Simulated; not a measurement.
# Preparing LaOF (R-3m) as a host crystal, part 3 of 3

Aim: the runs on the perfect crystal LaOF (R-3m) that a defect calculation needs first.

Plane-wave PAW DFT, PBEsol; relaxation of the host's cell and atoms; PAW set soft_1 (the session's first sound run).

So far. Step 3 (Dielectric tensors of the host): The principal values of the electronic dielectric tensor are 3.47, 3.78 and 3.78. The principal values of the static dielectric tensor are 13.46, 15.02 and 15.02.

**5. Defect free supercell relaxed from displaced atoms**

This step: plane-wave PAW DFT, PBEsol; relaxation of the defect-free supercell from random displacements, a test of the host's stability; PAW set soft_1.

The input, pristine.rattled/input.yaml:

```yaml
crystal:
  lattice:
    - [-4.0135061892, 6.9515966363, 0.0]
    - [-12.0405185677, 0.0, 0.0]
    - [-2.0067530946, 1.1585994394, 6.6896932345]
  atoms:
    - { symbol: La, position: [0.129120157, 0.0860801046, 0.2252790583] }
    - { symbol: La, position: [0.370879843, 0.2472532287, 0.7747209417] }
    - { symbol: O, position: [0.1884489541, 0.1256326361, 0.869306275] }
    - { symbol: O, position: [0.3115510458, 0.2077006972, 0.130693725] }
    - { symbol: F, position: [0.0644924587, 0.0429949725, 0.6130452477] }
    - { symbol: F, position: [0.4355075413, 0.2903383609, 0.3869547523] }
    - { symbol: La, position: [0.129120157, 0.419413438, 0.2252790583] }
    - { symbol: La, position: [0.370879843, 0.580586562, 0.7747209417] }
    - { symbol: O, position: [0.1884489541, 0.4589659694, 0.869306275] }
    - { symbol: O, position: [0.3115510458, 0.5410340306, 0.130693725] }
    - { symbol: F, position: [0.0644924587, 0.3763283058, 0.6130452477] }
    - { symbol: F, position: [0.4355075413, 0.6236716942, 0.3869547523] }
    - { symbol: La, position: [0.129120157, 0.7527467713, 0.2252790583] }
    - { symbol: La, position: [0.370879843, 0.9139198954, 0.7747209417] }
    - { symbol: O, position: [0.1884489541, 0.7922993028, 0.869306275] }
    - { symbol: O, position: [0.3115510458, 0.8743673639, 0.130693725] }
    - { symbol: F, position: [0.0644924587, 0.7096616391, 0.6130452477] }
    - { symbol: F, position: [0.4355075413, 0.9570050275, 0.3869547523] }
    - { symbol: La, position: [0.629120157, 0.0860801046, 0.2252790583] }
    - { symbol: La, position: [0.870879843, 0.2472532287, 0.7747209417] }
    - { symbol: O, position: [0.6884489542, 0.1256326361, 0.869306275] }
    - { symbol: O, position: [0.8115510458, 0.2077006972, 0.130693725] }
    - { symbol: F, position: [0.5644924587, 0.0429949725, 0.6130452477] }
    - { symbol: F, position: [0.9355075413, 0.2903383609, 0.3869547523] }
    - { symbol: La, position: [0.629120157, 0.419413438, 0.2252790583] }
    - { symbol: La, position: [0.870879843, 0.580586562, 0.7747209417] }
    - { symbol: O, position: [0.6884489542, 0.4589659694, 0.869306275] }
    - { symbol: O, position: [0.8115510458, 0.5410340306, 0.130693725] }
    - { symbol: F, position: [0.5644924587, 0.3763283058, 0.6130452477] }
    - { symbol: F, position: [0.9355075413, 0.6236716942, 0.3869547523] }
    - { symbol: La, position: [0.629120157, 0.7527467713, 0.2252790583] }
    - { symbol: La, position: [0.870879843, 0.9139198954, 0.7747209417] }
    - { symbol: O, position: [0.6884489542, 0.7922993028, 0.869306275] }
    - { symbol: O, position: [0.8115510458, 0.8743673639, 0.130693725] }
    - { symbol: F, position: [0.5644924587, 0.7096616391, 0.6130452477] }
    - { symbol: F, position: [0.9355075413, 0.9570050275, 0.3869547523] }
basis:
  ecutwfc: 420
  xc_grid: 2
hamiltonian:
  xc: pbesol
  pseudopotentials: { kind: paw, paw: { folder: soft_1 }, xc_functional: pbe }
kpoints:
  mp_grid: { grid: [1, 1, 1] }
scf:
  occupations: { method: fermi_dirac, width: 0.01 }
  max_iter: 100
  lower_state_search: "off"
output:
  forces: true
relax:
  f_tol: 0.015
  max_steps: 120
  random_displacement: { amplitude: 0.06, seed: 4882 }
checkpoint:
  write: "../pristine.rattled.run"
  compress: false
  write_wavefunctions: false
  write_every: 100000
```

The run is started by

```
$ dft run input.yaml --threads 4 --pin off --max-ram 17899MiB --backend cpu --events-out ev --progress --plain --runs-dir out
```

Numbers of over 12 decimals in the logs are rounded to 6 here.

The log of the run:

```text
[...]
Crystal: 36 atoms, lattice volume = 559.933 Å³
Basis set: ecut = 420 eV, 10939 PW (Γ), exchange–correlation on 108×162×96 points (8 copies of the dense FFT grid, shifted against one another)
Bands: 180, of which v1, the nominal top of the filled ones, is band 144 counted from 1 (143 counted from 0)
Symmetry: 1 space group operations
k-points: 1
[...]
SCF iter   1: F=—  HF=-90448.242795 eV  |F-HF|=—  |Δ(HF+E_count)|=         —  Δρ=4.30e-1  dr2=1.62e3  ethr=3.10e-3  ⟨swp⟩=9.0  Hψ=927  notcnv=0
[...]
SCF iter  14: F=-90347.365724 eV  HF=-90347.365723 eV  |F-HF|=1.18e-6  |Δ(HF+E_count)|=   8.63e-6  Δρ=1.31e-5  dr2=1.07e-6  ethr=1.95e-9  ⟨swp⟩=4.0  Hψ=603  notcnv=0
SCF 1 converged in 14 iterations: F = -90347.365724 eV  dr2 = 1.07e-6
[...]
relax step   1: F+E_penalty+E_count = -90347.36572372 eV  Δ(F+E_penalty+E_count) = +0.000e0 eV  max|allowed force component| = 1.312e0 eV/Å  Δτ_max = 0.0000 Å  (14 SCF iters, dr2 threshold 5.63e-6 eV, accepted)
[...]
relax step   2: F+E_penalty+E_count = -90346.65634208 eV  Δ(F+E_penalty+E_count) = +7.094e-1 eV  max|allowed force component| = 2.007e0 eV/Å  Δτ_max = 0.1945 Å  (8 SCF iters, dr2 threshold 1.00e-4 eV, rejected (line search))
relax step   3: F+E_penalty+E_count = -90347.92276499 eV  Δ(F+E_penalty+E_count) = -5.570e-1 eV  max|allowed force component| = 1.900e-1 eV/Å  Δτ_max = 0.0801 Å  (10 SCF iters, accepted)
relax step   4: F+E_penalty+E_count = -90347.89667732 eV  Δ(F+E_penalty+E_count) = +2.609e-2 eV  max|allowed force component| = 2.440e-1 eV/Å  Δτ_max = 0.0479 Å  (7 SCF iters, dr2 threshold 2.26e-6 eV, rejected (line search))
relax step   5: F+E_penalty+E_count = -90347.94196809 eV  Δ(F+E_penalty+E_count) = -1.920e-2 eV  max|allowed force component| = 2.541e-2 eV/Å  Δτ_max = 0.0234 Å  (8 SCF iters, accepted)
relax step   6: F+E_penalty+E_count = -90347.94281899 eV  Δ(F+E_penalty+E_count) = -8.509e-4 eV  max|allowed force component| = 1.718e-2 eV/Å  Δτ_max = 0.0059 Å  (6 SCF iters, accepted)
relax step   7: F+E_penalty+E_count = -90347.94275968 eV  Δ(F+E_penalty+E_count) = +5.931e-5 eV  max|allowed force component| = 1.617e-2 eV/Å  Δτ_max = 0.0036 Å  (5 SCF iters, rejected (line search))
SCF iter   1: F=—  HF=-90347.942387 eV  |F-HF|=—  |Δ(HF+E_count)|=         —  Δρ=1.89e-4  dr2=1.58e-4  ethr=6.36e-7  ⟨swp⟩=3.0  Hψ=359  notcnv=0  defer=30
[...]
SCF iter   5: F=-90347.942956 eV  HF=-90347.942956 eV  |F-HF|=2.33e-10  |Δ(HF+E_count)|=   1.03e-8  Δρ=2.70e-6  dr2=4.43e-8  ethr=3.47e-11  ⟨swp⟩=4.0  Hψ=615  notcnv=0
SCF 8 converged in 5 iterations: F = -90347.942956 eV  dr2 = 4.43e-8
relax step   8: F+E_penalty+E_count = -90347.94295633 eV  Δ(F+E_penalty+E_count) = -1.373e-4 eV  max|allowed force component| = 4.376e-3 eV/Å  Δτ_max = 0.0018 Å  (5 SCF iters, accepted)
[...]
the band table was solved once a step of the walk had ended and its energy, with any forces and stress, was formed, with the checks that follow a solve (1087 applications of the Hamiltonian). They found nothing against the state; [...]
SCF converged after 5 iterations
Free energy (F): -90347.942956 eV
[...]
Internal energy: -90347.942956 eV  (E = F + TS)
E sigma→0 (E₀):  -90347.942956 eV
Fermi energy:    10.566019 eV
[...]
--- Forces (eV/Å), atoms counted from 1 ---
  atom   1  La     0.00175166     0.00167041    -0.00038924
  atom   2  La    -0.00035315     0.00079392    -0.00075945
  atom   3  O     -0.00205555    -0.00024445     0.00273029
  atom   4  O      0.00006861     0.00064046     0.00107930
  atom   5  F     -0.00283774     0.00115384     0.00011249
  atom   6  F     -0.00094618    -0.00005210     0.00005138
  atom   7  La    -0.00251011    -0.00194829    -0.00005890
  atom   8  La    -0.00103689    -0.00075086     0.00377326
  atom   9  O      0.00022643    -0.00063095    -0.00238567
  atom  10  O      0.00017626    -0.00040825    -0.00097345
  atom  11  F      0.00085746    -0.00028442     0.00001621
  atom  12  F      0.00129339     0.00108206     0.00075909
  atom  13  La    -0.00066306    -0.00079982    -0.00149626
  atom  14  La     0.00311830    -0.00049523     0.00359201
  atom  15  O     -0.00054113     0.00044360    -0.00376583
  atom  16  O      0.00242972    -0.00015062     0.00007442
  atom  17  F      0.00029281    -0.00033953    -0.00133981
  atom  18  F      0.00135717    -0.00127522    -0.00195807
  atom  19  La     0.00213671     0.00104376     0.00110713
  atom  20  La     0.00247063    -0.00011785     0.00060805
  atom  21  O     -0.00090654    -0.00131156    -0.00122483
  atom  22  O      0.00166514    -0.00035717    -0.00144121
  atom  23  F      0.00038184    -0.00150039    -0.00257637
  atom  24  F      0.00088909    -0.00049309    -0.00109029
  atom  25  La    -0.00269205    -0.00026722    -0.00079842
  atom  26  La    -0.00009495    -0.00199069     0.00269382
  atom  27  O     -0.00188245     0.00042531    -0.00023734
  atom  28  O      0.00103074     0.00066639    -0.00070430
  atom  29  F     -0.00007925     0.00120691     0.00169345
  atom  30  F      0.00128712     0.00016949     0.00025549
  atom  31  La    -0.00234140    -0.00075939    -0.00437646
  atom  32  La     0.00388174     0.00063250     0.00295321
  atom  33  O     -0.00252304     0.00075262     0.00067973
  atom  34  O     -0.00104117     0.00168418     0.00286908
  atom  35  F     -0.00080807     0.00088817    -0.00025649
  atom  36  F     -0.00200729     0.00090618     0.00075428
  max |Σ_I F_I| component: 2.97e-5 eV/Å
--- Band table (eV) ---
[...]
--- Relaxed structure (8 steps of the walk, 5 accepted, 0 SCFs on fresh bases) ---
  F+E_penalty+E_count = -90347.94295633 eV   max|allowed force component| = 4.376e-3 eV/Å
  atoms:
    - { symbol: La, position: [0.130407, 0.084519, 0.226090] }
    - { symbol: La, position: [0.370815, 0.248690, 0.775902] }
    - { symbol: O, position: [0.190334, 0.124396, 0.870479] }
    - { symbol: O, position: [0.310869, 0.208791, 0.131315] }
    - { symbol: F, position: [0.064524, 0.042927, 0.613404] }
    - { symbol: F, position: [0.436691, 0.290113, 0.388479] }
    - { symbol: La, position: [0.130460, 0.417813, 0.226104] }
    - { symbol: La, position: [0.370837, 0.582018, 0.775886] }
    - { symbol: O, position: [0.190371, 0.457712, 0.870700] }
    - { symbol: O, position: [0.310935, 0.542103, 0.131419] }
    - { symbol: F, position: [0.064616, 0.376388, 0.613496] }
    - { symbol: F, position: [0.436582, 0.623589, 0.388471] }
    - { symbol: La, position: [0.130430, 0.751172, 0.226091] }
    - { symbol: La, position: [0.370861, 0.915369, 0.775857] }
    - { symbol: O, position: [0.190370, 0.791036, 0.870748] }
    - { symbol: O, position: [0.310900, 0.875543, 0.131404] }
    - { symbol: F, position: [0.064599, 0.709668, 0.613596] }
    - { symbol: F, position: [0.436733, 0.956894, 0.388645] }
    - { symbol: La, position: [0.630439, 0.084514, 0.226056] }
    - { symbol: La, position: [0.870836, 0.248715, 0.775871] }
    - { symbol: O, position: [0.690386, 0.124420, 0.870668] }
    - { symbol: O, position: [0.810941, 0.208820, 0.131434] }
    - { symbol: F, position: [0.564672, 0.042999, 0.613649] }
    - { symbol: F, position: [0.936716, 0.290191, 0.388624] }
    - { symbol: La, position: [0.630426, 0.417819, 0.226115] }
    - { symbol: La, position: [0.870854, 0.582020, 0.775893] }
    - { symbol: O, position: [0.690362, 0.457691, 0.870599] }
    - { symbol: O, position: [0.810884, 0.542129, 0.131421] }
    - { symbol: F, position: [0.564499, 0.376375, 0.613378] }
    - { symbol: F, position: [0.936670, 0.623578, 0.388511] }
    - { symbol: La, position: [0.630415, 0.751154, 0.226132] }
    - { symbol: La, position: [0.870821, 0.915378, 0.775879] }
    - { symbol: O, position: [0.690328, 0.791008, 0.870579] }
    - { symbol: O, position: [0.810824, 0.875484, 0.131252] }
    - { symbol: F, position: [0.564543, 0.709641, 0.613471] }
    - { symbol: F, position: [0.936615, 0.956803, 0.388396] }
```

The job ended after 23 s (4 threads of Arm Neoverse V1, shared host; peak memory 0.72 GiB).

The steps of the relaxation:

| step | energy less that of the first step (eV) | largest force component (eV/Å) |
| --- | --- | --- |
| 1 | 0.0000 | 1.3121 |
| 2 | 0.7094 | 2.0067 |
| 3 | -0.5570 | 0.1900 |
| 4 | -0.5310 | 0.2440 |
| 5 | -0.5762 | 0.0254 |
| 6 | -0.5771 | 0.0172 |
| 7 | -0.5770 | 0.0162 |
| 8 | -0.5772 | 0.0044 |

Relaxation steps 2, 4, 7 were tried and not accepted.

The atoms that moved most (Å, from the sites as typed, ahead of the random displacement, the mean shift of all atoms taken out):

| atom | dx | dy | dz | length |
| --- | --- | --- | --- | --- |
| La20 | -0.016 | -0.004 | 0.001 | 0.017 |
| La7 | 0.016 | 0.005 | -0.001 | 0.017 |
| La32 | -0.016 | -0.005 | 0.001 | 0.017 |
| La25 | 0.016 | 0.005 | -0.001 | 0.017 |
| La31 | 0.016 | 0.004 | -0.001 | 0.017 |
| La14 | -0.016 | -0.004 | 0.001 | 0.017 |
| La26 | -0.016 | -0.004 | 0.001 | 0.016 |
| La13 | 0.016 | 0.005 | -0.001 | 0.016 |

The relaxed structure:

```xyz
36
Lattice="-4.0135 6.9516 0.0000 -12.0405 0.0000 0.0000 -2.0068 1.1586 6.6897" Properties=species:S:1:pos:R:3 pbc="T T T"
La   -1.9947    1.1685    1.5125
La   -6.0397    3.4767    5.1905
O    -4.0085    2.3317    5.8232
O    -4.0251    2.3132    0.8785
F    -2.0068    1.1592    4.1035
F    -6.0254    3.4858    2.5988
La   -6.0080    1.1689    1.5126
La  -10.0532    3.4769    5.1904
O    -8.0224    2.3322    5.8247
O    -8.0389    2.3138    0.8792
F    -6.0224    1.1600    4.1041
F   -10.0401    3.4850    2.5988
La  -10.0217    1.1686    1.5125
La  -14.0669    3.4770    5.1902
O   -12.0359    2.3322    5.8250
O   -12.0535    2.3135    0.8791
F   -10.0354    1.1600    4.1048
F   -14.0542    3.4863    2.5999
La   -4.0015    4.6445    1.5122
La   -8.0468    6.9526    5.1903
O    -6.0162    5.8080    5.8245
O    -6.0328    5.7896    0.8793
F    -4.0155    4.6363    4.1051
F    -8.0334    6.9619    2.5998
La   -8.0147    4.6444    1.5126
La  -12.0600    6.9528    5.1905
O   -10.0287    5.8078    5.8240
O   -10.0457    5.7892    0.8792
F    -8.0283    4.6348    4.1033
F   -12.0472    6.9615    2.5990
La  -12.0282    4.6444    1.5128
La  -16.0737    6.9525    5.1904
O   -14.0418    5.8075    5.8239
O   -14.0589    5.7886    0.8780
F   -12.0413    4.6352    4.1039
F   -16.0589    6.9610    2.5982
```

The relaxation ends 16 meV an atom lower than the displaced start, with a largest force component of 0.0044 eV/Å.

**6. Host on a dense mesh**

This step: plane-wave PAW DFT, PBEsol; single point of the defect-free host, a test of the k-point sampling; PAW set soft_1.

System of this step: LaOF (R-3m). It takes space group R-3m (No. 166, trigonal). The conventional cell has a = 4.014 Å, b = 4.014 Å, c = 20.069 Å, α = 90.00°, β = 90.00°, γ = 120.00°. La has 4 O at 2.38 to 2.40 Å and 4 F at 2.56 to 2.59 Å nearest. Nearest to O lie 4 La at 2.38 to 2.40 Å. Nearest to F lie 4 La at 2.56 to 2.59 Å. Farther neighbours and most contacts between anions are not listed.

The input, dense/input.yaml:

```yaml
crystal:
  lattice:
    - [2.0067530946, 1.1585994394, 6.6896932345]
    - [-2.0067530946, 1.1585994394, 6.6896932345]
    - [0.0, -2.3171988788, 6.6896932345]
  atoms:
    - { symbol: La, position: [0.7417596861, 0.7417596861, 0.7417596861] }
    - { symbol: La, position: [0.2582403139, 0.2582403139, 0.2582403139] }
    - { symbol: O, position: [0.6231020917, 0.6231020917, 0.6231020917] }
    - { symbol: O, position: [0.3768979083, 0.3768979083, 0.3768979083] }
    - { symbol: F, position: [0.8710150826, 0.8710150826, 0.8710150826] }
    - { symbol: F, position: [0.1289849174, 0.1289849174, 0.1289849174] }
basis:
  ecutwfc: 420
  xc_grid: 2
hamiltonian:
  xc: pbesol
  pseudopotentials: { kind: paw, paw: { folder: soft_1 }, xc_functional: pbe }
kpoints:
  mp_grid: { grid: [8, 8, 8] }
scf:
  occupations: { method: fermi_dirac, width: 0.01 }
  max_iter: 100
  lower_state_search: "off"
checkpoint:
  write: "../dense.run"
  compress: false
  write_wavefunctions: false
  write_every: 100000
```

The log of the run:

```text
[...]
Crystal: 6 atoms, lattice volume = 93.322 Å³
Basis set: ecut = 420 eV, 1817 PW (Γ), FFT grids on a1−a3, a2−a3, a3, exchange–correlation on 54×54×96 points (8 copies of the dense FFT grid, shifted against one another)
Bands: 30, of which v1, the nominal top of the filled ones, is band 24 counted from 1 (23 counted from 0)
Symmetry: 12 space group operations
[...]
k-points: 65 of 512
[...]
SCF iter   1: F=—  HF=-15074.488115 eV  |F-HF|=—  |Δ(HF+E_count)|=         —  Δρ=4.06e-1  dr2=2.33e2  ethr=3.10e-3  ⟨swp⟩=6.4  Hψ=8481  notcnv=0
[...]
SCF iter  12: F=-15058.122265 eV  HF=-15058.122265 eV  |F-HF|=2.45e-8  |Δ(HF+E_count)|=   2.01e-7  Δρ=4.46e-6  dr2=2.25e-8  ethr=2.08e-10  ⟨swp⟩=16.9  Hψ=11470  notcnv=0
SCF 1 converged in 12 iterations: F = -15058.122265 eV  dr2 = 2.25e-8
[...]
SCF converged after 12 iterations
Free energy (F): -15058.122265 eV
[...]
Internal energy: -15058.122265 eV  (E = F + TS)
E sigma→0 (E₀):  -15058.122265 eV
Fermi energy:    10.527925 eV
[...]
```

Elapsed: 4.5 s, on 4 threads; peak memory 0.48 GiB; 17 s of CPU time.

**7. Defect free supercell at the zone centre**

The supercell is run at the zone centre, to see how far that sampling misses the dense mesh.

System of this step: LaOF (R-3m). The structure is trigonal, space group R-3m (No. 166). The conventional cell has a = 4.014 Å, b = 4.014 Å, c = 20.069 Å, α = 90.00°, β = 90.00°, γ = 120.00°. Nearest to La lie 4 O at 2.38 to 2.40 Å and 4 F at 2.56 to 2.59 Å. Nearest to O lie 4 La at 2.38 to 2.40 Å. F has 4 La at 2.56 to 2.59 Å nearest. Farther neighbours and most contacts between anions are not listed.

pristine.sampling_gamma/input.yaml, as its differences from pristine.rattled/input.yaml of step 5:

```diff
@@ -54,10 +54,4 @@
   lower_state_search: "off"
-output:
-  forces: true
-relax:
-  f_tol: 0.015
-  max_steps: 120
-  random_displacement: { amplitude: 0.06, seed: 4882 }
 checkpoint:
-  write: "../pristine.rattled.run"
+  write: "../pristine.sampling_gamma.run"
   compress: false
```

The log of the run:

```text
[...]
Crystal: 36 atoms, lattice volume = 559.933 Å³
Basis set: ecut = 420 eV, 10939 PW (Γ), exchange–correlation on 108×162×96 points (8 copies of the dense FFT grid, shifted against one another)
Bands: 180, of which v1, the nominal top of the filled ones, is band 144 counted from 1 (143 counted from 0)
Symmetry: 12 space group operations
[...]
k-points: 1
[...]
SCF iter   1: F=—  HF=-90446.367745 eV  |F-HF|=—  |Δ(HF+E_count)|=         —  Δρ=4.15e-1  dr2=1.47e3  ethr=3.10e-3  ⟨swp⟩=9.0  Hψ=919  notcnv=0
[...]
SCF iter  13: F=-90347.918412 eV  HF=-90347.918412 eV  |F-HF|=4.12e-9  |Δ(HF+E_count)|=   2.85e-7  Δρ=1.88e-6  dr2=1.66e-8  ethr=3.47e-11  ⟨swp⟩=27.0  Hψ=1078  notcnv=0
SCF 1 converged in 13 iterations: F = -90347.918412 eV  dr2 = 1.66e-8
[...]
SCF converged after 13 iterations
Free energy (F): -90347.918412 eV
[...]
Internal energy: -90347.918412 eV  (E = F + TS)
E sigma→0 (E₀):  -90347.918412 eV
Fermi energy:    10.553054 eV
[...]
```

Wall time 4.2 s (4 threads); peak memory 0.7 GiB; 15 s of CPU time.

**8. Defect free supercell at the quarter point**

The supercell is run at one point off the zone centre, to see how far that sampling misses the dense mesh.

pristine.sampling_quarter/input.yaml, as its differences from pristine.sampling_gamma/input.yaml of step 7:

```diff
@@ -49,3 +49,3 @@
 kpoints:
-  mp_grid: { grid: [1, 1, 1] }
+  mp_grid: { grid: [1, 1, 1], shift: [0.25, 0.25, 0.25] }
 scf:
@@ -55,3 +55,3 @@
 checkpoint:
-  write: "../pristine.sampling_gamma.run"
+  write: "../pristine.sampling_quarter.run"
   compress: false
```

The log of the run:

```text
[...]
Crystal: 36 atoms, lattice volume = 559.933 Å³
Basis set: ecut = 420 eV, 10939 PW (Γ), exchange–correlation on 108×162×96 points (8 copies of the dense FFT grid, shifted against one another)
Bands: 180, of which v1, the nominal top of the filled ones, is band 144 counted from 1 (143 counted from 0)
Symmetry: 12 space group operations
[...]
k-points: 1
[...]
SCF iter   1: F=—  HF=-90446.674388 eV  |F-HF|=—  |Δ(HF+E_count)|=         —  Δρ=4.06e-1  dr2=1.40e3  ethr=3.10e-3  ⟨swp⟩=7.0  Hψ=829  notcnv=0
[...]
SCF iter  12: F=-90348.705218 eV  HF=-90348.705218 eV  |F-HF|=6.75e-8  |Δ(HF+E_count)|=   1.70e-6  Δρ=2.33e-6  dr2=4.83e-8  ethr=3.47e-11  ⟨swp⟩=30.0  Hψ=1392  notcnv=0
SCF 1 converged in 12 iterations: F = -90348.705218 eV  dr2 = 4.83e-8
[...]
SCF converged after 12 iterations
Free energy (F): -90348.705218 eV
[...]
Internal energy: -90348.705218 eV  (E = F + TS)
E sigma→0 (E₀):  -90348.705218 eV
Fermi energy:    10.531188 eV
[...]
```

Run time: 4 s. Hardware: 4 threads; peak memory 0.93 GiB.

**9. Outcome**

* primitive cell vectors, lengths: 7.080, 7.080, 7.080 Å
* electronic dielectric constant: principal values (3.47, 3.78, 3.78)
* static dielectric constant: principal values (13.46, 15.02, 15.02)
* gap on the k-mesh of the response run (PBEsol): 4.34 eV
* supercell relaxed in its symmetry less the displaced and relaxed one: 0.000 eV
* energy an atom at the zone centre alone less that on the dense mesh: 0.023 eV
* energy an atom at one point at (¼, ¼, ¼) less that on the dense mesh: 0.001 eV

What this shows: Step 4: First to last step the energy falls by 0.024 eV; the largest move, 0.015 Å, is that of La13 and 11 other atoms alike. Step 5: The energy fell by 0.577 eV from the randomly displaced start; against the sites as typed, La20 ends farthest off, by 0.02 Å, once the mean shift is taken out. The displaced cell ends within 0.01 eV of the symmetric one relaxed in its symmetry, so no lower structure shows in this supercell. The k-mesh can miss the band edges, so this gap is an upper bound at this level. All at zero temperature.

[Logs are printed without paths, hosts, clocks, repeated set-up lines and the standing remarks that a program may print on its own settings, such as how far it seeks lower states.]

[Hosts, paths, dates, database ids (printed as entryN), source tags and the programs' standing remarks are cut or masked in the printed files.]

[Runs of the host that timed out are not shown.]

[For some hosts the program warned that the k-mesh of the response run may be too coarse for force constants and the static dielectric constant; such warnings are not always shown.]
